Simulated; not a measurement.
# GaAs: B_T against temperature, fitted and tested on a withheld row

System: GaAs, 1 Ga and 1 As in the cell, space group F-43m. Cell as run: a = 3.962, b = 3.962, c = 3.962 Å, angles 60.0, 60.0, 60.0°, 2 atoms. From the study “GaAs (F-43m): thermal expansion from first principles”.

Method: DFT LDA, scalar-relativistic, plane waves, PAW. Settings shared by all rows: cutoff 487.2 eV, 12×12×12 k-mesh, fixed occupations, search for lower states off, menu sort level, 2×2×2 q-mesh, PAW set soft 2. The program's warnings: phonon interpolation lacks quadrupole term and thermal expansion settings.

Quasi-harmonic; a, b, c are the run's own cell vectors.

The table, with one value held back:

```
temperature (K)  B_T (GPa)
              0      73.29
             50      73.21
            100      72.91
            150      72.47
            200      71.99
            250      71.49
         298.15      71.00
            300      70.98
            350      70.47
            400      69.95
            450      69.44
            500      68.92
            550      68.41
            600      67.89
            650      67.38
            700          ?
            750      66.36
            800      65.85
```

Choose a law, fit it, and give the withheld B_T (temperature = 700 K).

**Law.** Once most modes are excited, both the growth of the volume and the vibrations' own part of the curvature go almost in proportion to T, so B_T is close to a straight line. Only rows from 300 K up are used. In symbols, B_T = c0 + c1 τ, τ = T/100 K, with B_T in GPa.

**Fit.** Least squares on 10 rows: the means are 5.35 for τ and 68.565 for the value; the sums about the means are Sxx = 25.025 and Sxy = -25.6975. So c1 = Sxy/Sxx = -1.0269 and c0 = 68.565 − c1 × 5.35 = 74.0588.

```
temperature (K)    τ  computed     fit  computed − fit
            300    3     70.98  70.978           0.002
            350  3.5     70.47  70.465           0.005
            400    4     69.95  69.951          -0.001
            450  4.5     69.44  69.438           0.002
            500    5     68.92  68.924          -0.004
            550  5.5     68.41  68.411          -0.001
            600    6     67.89  67.897          -0.007
            650  6.5     67.38  67.384          -0.004
            750  7.5     66.36  66.357           0.003
            800    8     65.85  65.844           0.006
```

The modulus falls by 1.03 GPa for each 100 K, 1.4 % of its value at 300 K.

**Prediction.** At temperature = 700 K, τ = 7, so the law predicts 66.871 GPa. The computed value is 66.87 GPa, within one unit of its last digit of the prediction. The row lies between fitted rows, so this is an interpolation. The miss is of the size of the rounding of the printed values.

Run time: 4.7 min on 8 threads of Arm Neoverse V1, shared host (DFPT phonons and thermal expansion, LDA, GaAs, 2 atoms, k-mesh 12×12×12, cutoff 487.2 eV, q-mesh 2×2×2).

[Logs are printed without paths, hosts, clocks, repeated set-up lines and the standing remarks that a program may print on its own settings, such as how far it seeks lower states.]

[Hosts, paths, dates, database ids (printed as entryN), source tags and the programs' standing remarks are cut or masked in the printed files.]

[A step with changed settings may run another functional than the one named; its input shows which.]

[Pressures of single members of a volume series are the stress at the run's cutoff; with an incomplete basis they can lie off −dE/dV of the same runs, and they are not shown converged.]
